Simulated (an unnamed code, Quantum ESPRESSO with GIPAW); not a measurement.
## SrO: NMR parameters from first principles

Aim: the magnetic shielding of every site in SrO.

Main program and level: Quantum ESPRESSO with GIPAW 8.0dev (patched build); DFT, PBE, plane-wave PAW (pslibrary 1.0.0 recipes), scalar-relativistic, GIPAW; a patched development version of the program.

## 1. Starting point

It takes space group Fm-3m (No. 225, cubic). Conventional cell: a = 5.133 Å, b = 5.133 Å, c = 5.133 Å, α = 90.00°, β = 90.00°, γ = 90.00°. Sr has 6 O at 2.57 Å nearest. Nearest to O lie 6 Sr at 2.57 Å. Farther neighbours and most contacts between anions are not listed.

The cell is an entry of the Crystallography Open Database; it need not be the form that is stable at ambient conditions.

A relaxation of the atoms beforehand (Quantum ESPRESSO with GIPAW) moved none by more than 0.003 Å.

## 2. Self-consistent run

The shielding is a linear response of the occupied states, which this run provides. It is converged far beyond what an energy needs, since the response uses the wavefunctions themselves. No empty states are asked for: the response is solved without them. The mesh has a spacing of 0.27 Å⁻¹ at most. The PAW files were made with ld1.x from the pslibrary 1.0.0 recipes, with GIPAW reconstruction switched on.

The input, scf.in:

```
&control
  calculation = 'scf'
  prefix = 'x'
  outdir = './tmp/'
  pseudo_dir = './'
/
&system
  ibrav = 0
  nat = 2
  ntyp = 2
  ecutwfc = 55
  ecutrho = 330
  nbnd = 8
/
&electrons
  conv_thr = 1.0d-10
  mixing_beta = 0.7
  electron_maxstep = 100
/
ATOMIC_SPECIES
  Sr 87.620 Sr.pbe-spn-kjpaw_psl.1.0.0-gipaw.UPF
  O 15.999 O.pbe-n-kjpaw_psl.1.0.0-gipaw.UPF
CELL_PARAMETERS angstrom
  0.00000000 2.56630000 2.56630000
  2.56630000 0.00000000 2.56630000
  2.56630000 2.56630000 0.00000000
ATOMIC_POSITIONS crystal
  Sr 0.50000000 0.50000000 0.50000000
  O 0.00000000 0.00000000 0.00000000
K_POINTS automatic
  8 8 8 0 0 0
```

The run is started by

```
$ mpirun -np 4 pw.x -nk 4 -in scf.in > scf.out
```

What it wrote:

```text
using ibrav=0 with symmetry is DISCOURAGED, use correct ibrav instead

     bravais-lattice index     =            0
     lattice parameter (alat)  =       6.8584  a.u.
     unit-cell volume          =     228.1124 (a.u.)^3
     number of atoms/cell      =            2
     number of atomic types    =            2
     number of electrons       =        16.00
     number of Kohn-Sham states=            8
     kinetic-energy cutoff     =      55.0000  Ry
     charge density cutoff     =     330.0000  Ry
     scf convergence threshold =      1.0E-10
     mixing beta               =       0.7000
     number of iterations used =            8  plain     mixing
     Exchange-correlation= SLA-PW-PBX-PBC
                           (   1   4   3   4   0   0   0)
[...]
Sr               10.00    87.62000     Sr( 1.00)
     O                 6.00    15.99900     O ( 1.00)

     48 Sym. Ops., with inversion, found
[...]
number of k points=    29
[...]
Dense  grid:    23049 G-vectors     FFT dimensions: (  40,  40,  40)

     Smooth grid:    12627 G-vectors     FFT dimensions: (  36,  36,  36)

     Check: negative core charge=   -0.000003

     Initial potential from superposition of free atoms

     starting charge      15.9924, renormalised to      16.0000
     Starting wfcs are   12 randomized atomic wfcs

     Self-consistent Calculation

     iteration #  1     ecut=    55.00 Ry     beta= 0.70
     Davidson diagonalization with overlap
     ethr =  1.00E-02,  avg # of iterations =  1.0

     total energy              =    -301.52284900 Ry
     estimated scf accuracy    <       0.93557505 Ry

     iteration #  2     ecut=    55.00 Ry     beta= 0.70
     Davidson diagonalization with overlap
     ethr =  5.85E-03,  avg # of iterations =  5.1

     total energy              =    -301.83541967 Ry
     estimated scf accuracy    <       2.52195567 Ry

     iteration #  3     ecut=    55.00 Ry     beta= 0.70
     Davidson diagonalization with overlap
     ethr =  5.85E-03,  avg # of iterations =  4.0

     total energy              =    -301.99597077 Ry
     estimated scf accuracy    <       0.19709500 Ry

[...]
total energy              =    -302.16504842 Ry
[...]
iteration # 44     ecut=    55.00 Ry     beta= 0.70
     Davidson diagonalization with overlap
     ethr =  5.51E-12,  avg # of iterations =  4.9

     total energy              =    -302.16504842 Ry
     estimated scf accuracy    <          1.8E-10 Ry

     iteration # 45     ecut=    55.00 Ry     beta= 0.70
     Davidson diagonalization with overlap
     ethr =  1.10E-12,  avg # of iterations =  4.4

     End of self-consistent calculation
     [one-electron energies left out]

!    total energy              =    -302.16504842 Ry
     total all-electron energy =     -6509.871177 Ry
     estimated scf accuracy    <          5.4E-11 Ry

     The total energy is the sum of the following terms:
     one-electron contribution =     -13.91110244 Ry
     hartree contribution      =      16.77544379 Ry
     xc contribution           =     -26.01980523 Ry
     ewald contribution        =     -77.77018127 Ry
     one-center paw contrib.   =    -201.23940327 Ry

     convergence has been achieved in  45 iterations
[...]
JOB DONE.
```

It took 19 s on 4 MPI ranks of Arm Neoverse V1, shared host; peak memory 0.4 GiB.

It converged in 45 cycles to an estimated accuracy of 5e-11 Ry, on 29 irreducible k-points.

## 3. Shieldings

A uniform field breaks periodicity, so gipaw.x applies it as a wave of small q and takes the limit. It solves for the first-order states, builds the induced current and gets the field at each nucleus by Biot–Savart; the PAW spheres add what the smooth waves miss near the nuclei. pawproj makes the reconstruction use the PAW data sets' own projectors.

The input, nmr.in:

```
&inputgipaw
  job = 'nmr'
  prefix = 'x'
  tmp_dir = './tmp/'
  restart_mode = 'from_scratch'
  verbosity = 'low'
  q_gipaw = 0.01
  spline_ps = .true.
  conv_threshold = 1.0d-11
  use_nmr_macroscopic_shape = .false.
  pawproj(1) = .true.
  pawproj(2) = .true.
/
```

The run is started by

```
$ mpirun -np 4 gipaw.x -in nmr.in > nmr.out
```

What it wrote:

```text
[banner, memory and clock lines left out]
[a note of our patched build left out]

     Parallelizing q-star over 1 images

     IMPORTANT: XC functional enforced from input :
     Exchange-correlation= PBE
                           (   1   4   3   4   0   0   0)
     Any further DFT definition will be discarded
     Please, verify this is what you really want

     Check: negative core charge=   -0.000003
[...]
projs nearly linearly dependent: l=0  n1,n2= 1, 2  s=  0.99266918
[...]
alpha_pv=     64.6051 eV

     spline_ps is .false., expect some extrapolation errors

     q-space interpolation up to    66.00 Rydberg

     GIPAW job: nmr
     NMR macroscopic correction: no
[...]
Computing the magnetic susceptibility     isolve=0    ethr=  0.1000E-10
     Starting from scratch
     k-point #    1 of    29      pool #  1    cpu time:       0.6
[...]
End of magnetic susceptibility calculation

     f-sum rule (1st term):
           -17.0860          0.0000          0.0000
             0.0000        -17.0860          0.0000
             0.0000          0.0000        -17.0860

     f-sum rule (2nd term):
            -0.2462          0.0000         -0.0000
             0.0000         -0.2462          0.0000
            -0.0000          0.0000         -0.2462

     f-sum rule (should be   -17.3315):
           -17.3321          0.0000          0.0000
             0.0000        -17.3321          0.0000
             0.0000          0.0000        -17.3321

[... susceptibilities left out ...]
     Contributions to the NMR chemical shifts: -------------------------------

     Macroscopic shape contribution in ppm:                    0.00
             0.0000          0.0000          0.0000
             0.0000          0.0000          0.0000
             0.0000          0.0000          0.0000

     Core contribution in ppm:

     Atom  1  Sr  pos: (  0.707107  0.707107  0.707107)  core sigma:        3441.03
     Atom  2  O   pos: (  0.000000  0.000000  0.000000)  core sigma:         271.07

     Bare contribution in ppm:

     Atom  1  Sr  pos: (  0.707107  0.707107  0.707107)  bare sigma:          82.20
[...]
Atom  2  O   pos: (  0.000000  0.000000  0.000000)  bare sigma:         -69.83
[...]
Diamagnetic contribution in ppm:

     Atom  1  Sr  pos: (  0.707107  0.707107  0.707107)  dia sigma:         -26.46
[...]
Atom  2  O   pos: (  0.000000  0.000000  0.000000)  dia sigma:          17.02
[...]
Paramagnetic contribution in ppm:

     Atom  1  Sr  pos: (  0.707107  0.707107  0.707107)  para sigma:       -1677.87
[...]
Atom  2  O   pos: (  0.000000  0.000000  0.000000)  para sigma:        -220.38
[...]
Paramagnetic US occ-occ contribution in ppm:

     Atom  1  Sr  pos: (  0.707107  0.707107  0.707107)  para_oo sigma:          -5.21
[...]
Atom  2  O   pos: (  0.000000  0.000000  0.000000)  para_oo sigma:           0.41
[...]
Paramagnetic US L_R Q_R contribution in ppm:

     Atom  1  Sr  pos: (  0.707107  0.707107  0.707107)  para_lq sigma:         788.49
[...]
Atom  2  O   pos: (  0.000000  0.000000  0.000000)  para_lq sigma:        -217.70
[...]
Total NMR chemical shifts in ppm: ---------------------------------------
     (adopting the Simpson convention for anisotropy and asymmetry)-----------

     Atom  1  Sr  pos: (  0.707107  0.707107  0.707107)  Total sigma:        2602.18
          2602.1802         -0.0000          0.0000
             0.0000       2602.1802          0.0000
             0.0000          0.0000       2602.1802

     Sr      1    anisotropy:      0.00    eta:    0.0000
[...]
Atom  2  O   pos: (  0.000000  0.000000  0.000000)  Total sigma:        -219.40
          -219.4041         -0.0000         -0.0000
            -0.0000       -219.4041         -0.0000
            -0.0000         -0.0000       -219.4041

     O       2    anisotropy:      0.00    eta:    0.0000
[...]
```

Wall time 62 s (4 MPI ranks); peak memory 0.25 GiB; 4.1 min of CPU time.

The f-sum rule is met to 6.0e-4 of 17.3 (0.003 %). Converged shieldings require that this miss be small, but a small miss does not prove them.

From the symmetric part of each tensor, with principal values σ11 ≤ σ22 ≤ σ33: σ_iso is their mean, the span is σ33 − σ11 and the skew 3(σ_iso − σ22)/span. (gipaw.x prints an anisotropy in another convention.)

```csv
site,atom no.,atoms in cell,σ_iso (ppm),span (ppm),skew
Sr,1,1,2602,0,-
O,2,1,-219.4,0.0,-
```

The macroscopic shape term is switched off. For a spherical sample the valence susceptibility of this run would add about 6 ppm to every site, a rough estimate, since the susceptibility converges slowly and lacks part of the PAW terms. Differences within the crystal don't depend on it, but shieldings of different compounds can't be compared to better than a few ppm without it.

Sr and O sit on cubic site symmetry, where the tensor must be isotropic.

How the isotropic values are made up (ppm). The core part is that of the free atom's core; bare is the current of the smooth valence states; the last two are what the PAW spheres add to the diamagnetic and the paramagnetic current:

```csv
site,core,bare,"reconstruction, dia","reconstruction, para"
Sr,3441.0,82.2,-26.5,-894.6
O,271.1,-69.8,17.0,-437.7
```

The quadrupolar nuclei (17O and 87Sr) sit on sites where the field gradient vanishes by symmetry, so they have no quadrupolar coupling.

## 4. From shieldings to shifts

Covalently bonded atoms count as neighbours within 1.18 times the sum of their radii. Otherwise a cation's neighbours lie within 1.2 times its shortest bond (1.3 for large cations, each anion's radius taken off where they differ), and an anion's are the cations that count it.

```csv
site,atom no.,atoms in cell,surroundings,bonds (Å),σ_iso (ppm)
Sr,1,1,SrO6,2.566,2602
O,2,1,bound to Sr6,2.566,-219.4
```

## 5. Other settings and structures

Each row names what was changed: another mesh tests the sampling of the zone; another functional shows how far the paramagnetic term hangs on the exchange-correlation form; another cutoff tests the basis.

Changes of σ_iso (ppm) against the run above (PBE, cutoffs 55 and 330 Ry, mesh 8×8×8, 5.4 min). Times are CPU times of pw.x and gipaw.x together, on 4 MPI ranks of Arm Neoverse V1, shared host; on a shared host they are rough.

```csv
run,CPU time,f-sum miss,Sr,O
mesh 10×10×10,8.5 min,4.0e-4,+0.3,+0.2
LDA,5.1 min,8.0e-4,-64.5,-35.3
cutoffs 40 and 330 Ry (coarse on purpose),3.6 min,0.0070,+0.1,+1.1
mesh 5×5×5 (coarse on purpose),2.5 min,0.012,-10.4,-6.5
Wu-Cohen,5.3 min,8.0e-4,-31.3,-19.5
```

The largest move is -64.5 ppm, on Sr, from LDA.

## 6. What goes wrong with a poor setting

For contrast, the same job on a spoilt input.

scf.in, as its differences from that of step 2:

```diff
@@ -15,3 +15,3 @@
 &electrons
-  conv_thr = 1.0d-10
+  conv_thr = 1.0d-05
   mixing_beta = 0.7
```

The run is started by

```
$ mpirun -np 4 pw.x -nk 4 -in scf.in > scf.out
```

This SCF reached its threshold; then the response:

nmr.in is that of step 3.

The run is started by

```
$ mpirun -np 4 gipaw.x -in nmr.in > nmr.out
```

What it wrote:

```text
[banner, memory and clock lines left out]
[a note of our patched build left out]

     Parallelizing q-star over 1 images

     IMPORTANT: XC functional enforced from input :
     Exchange-correlation= PBE
                           (   1   4   3   4   0   0   0)
     Any further DFT definition will be discarded
     Please, verify this is what you really want

     Check: negative core charge=   -0.000003
[...]
projs nearly linearly dependent: l=0  n1,n2= 1, 2  s=  0.99266918
[...]
alpha_pv=     64.6199 eV

     spline_ps is .false., expect some extrapolation errors

     q-space interpolation up to    66.00 Rydberg

     GIPAW job: nmr
     NMR macroscopic correction: no
[...]
Computing the magnetic susceptibility     isolve=0    ethr=  0.1000E-10
     Starting from scratch
     k-point #    1 of    29      pool #  1    cpu time:       0.6
[...]
End of magnetic susceptibility calculation

     f-sum rule (1st term):
           -17.0919          0.0000          0.0000
[...]
Paramagnetic contribution in ppm:

     Atom  1  Sr  pos: (  0.707107  0.707107  0.707107)  para sigma:       -1680.60
[...]
Atom  2  O   pos: (  0.000000  0.000000  0.000000)  para sigma:        -218.43
[...]
Paramagnetic US occ-occ contribution in ppm:

     Atom  1  Sr  pos: (  0.707107  0.707107  0.707107)  para_oo sigma:          -5.21
[...]
Atom  2  O   pos: (  0.000000  0.000000  0.000000)  para_oo sigma:           0.41
[...]
Paramagnetic US L_R Q_R contribution in ppm:

     Atom  1  Sr  pos: (  0.707107  0.707107  0.707107)  para_lq sigma:         788.38
[...]
Atom  2  O   pos: (  0.000000  0.000000  0.000000)  para_lq sigma:        -217.92
[...]
Total NMR chemical shifts in ppm: ---------------------------------------
     (adopting the Simpson convention for anisotropy and asymmetry)-----------

     Atom  1  Sr  pos: (  0.707107  0.707107  0.707107)  Total sigma:        2599.24
[...]
Sr      1    anisotropy:      0.00    eta:    0.0000
[...]
Atom  2  O   pos: (  0.000000  0.000000  0.000000)  Total sigma:        -217.08
[...]
O       2    anisotropy:      0.00    eta:    0.0000
[...]
```

It took 67 s on 4 MPI ranks; peak memory 0.25 GiB.

The run ends without an error, but the fault (a loose SCF threshold) moves σ_iso of Sr by -2.9 ppm (both without the shape term); the f-sum rule is missed by 0.0059 electrons. Its numbers are not to be used. Errors of the ground-state wavefunctions pass into the induced current.

## 7. Results

* 17O shielding without shape term: -219.4 ppm
* 87Sr shielding without shape term: 2602 ppm

In words: 17O has one site (bound to Sr6), with isotropic shielding -219.4 ppm (shape term left out). A shift needs a reference, δ = σ_ref − σ, fixed on measured compounds; for 17O of this kind at this level too few were at hand, or they scattered too widely about a line, so none is given. Going to mesh 10×10×10 changes no isotropic shielding by more than 0.26 ppm, so the main run is converged in that respect. A higher cutoff was not carried through on these files. The cheaper run with cutoffs 40 and 330 Ry takes about 65 % of the time and is off by 1.1 ppm on O. The largest change with the functional is 64.5 ppm in absolute shielding; part of that drops out once each functional has its own reference line. The scalar-relativistic files are used with non-relativistic response operators, which weighs most on the heavy atoms' own shieldings. This build of gipaw.x prints that it is not audited and that its numbers are no references by themselves. It also reports spline_ps as false although the input sets it; why was not traced. pw.x warned of eigenvalues not converged in some cycles of 1 ground-state run, which then met the threshold.

[Banner, clock, file and message-heading lines were taken out of the pw.x and gipaw.x logs.]

[Logs are printed without paths, hosts, clocks, repeated set-up lines and the standing remarks that a program may print on its own settings, such as how far it seeks lower states.]

[Hosts, paths, dates, database ids (printed as entryN), source tags and the programs' standing remarks are cut or masked in the printed files.]

[Where no reference line passes its bar on scatter, no shift is given, so a measured shift of this compound may stand uncompared.]
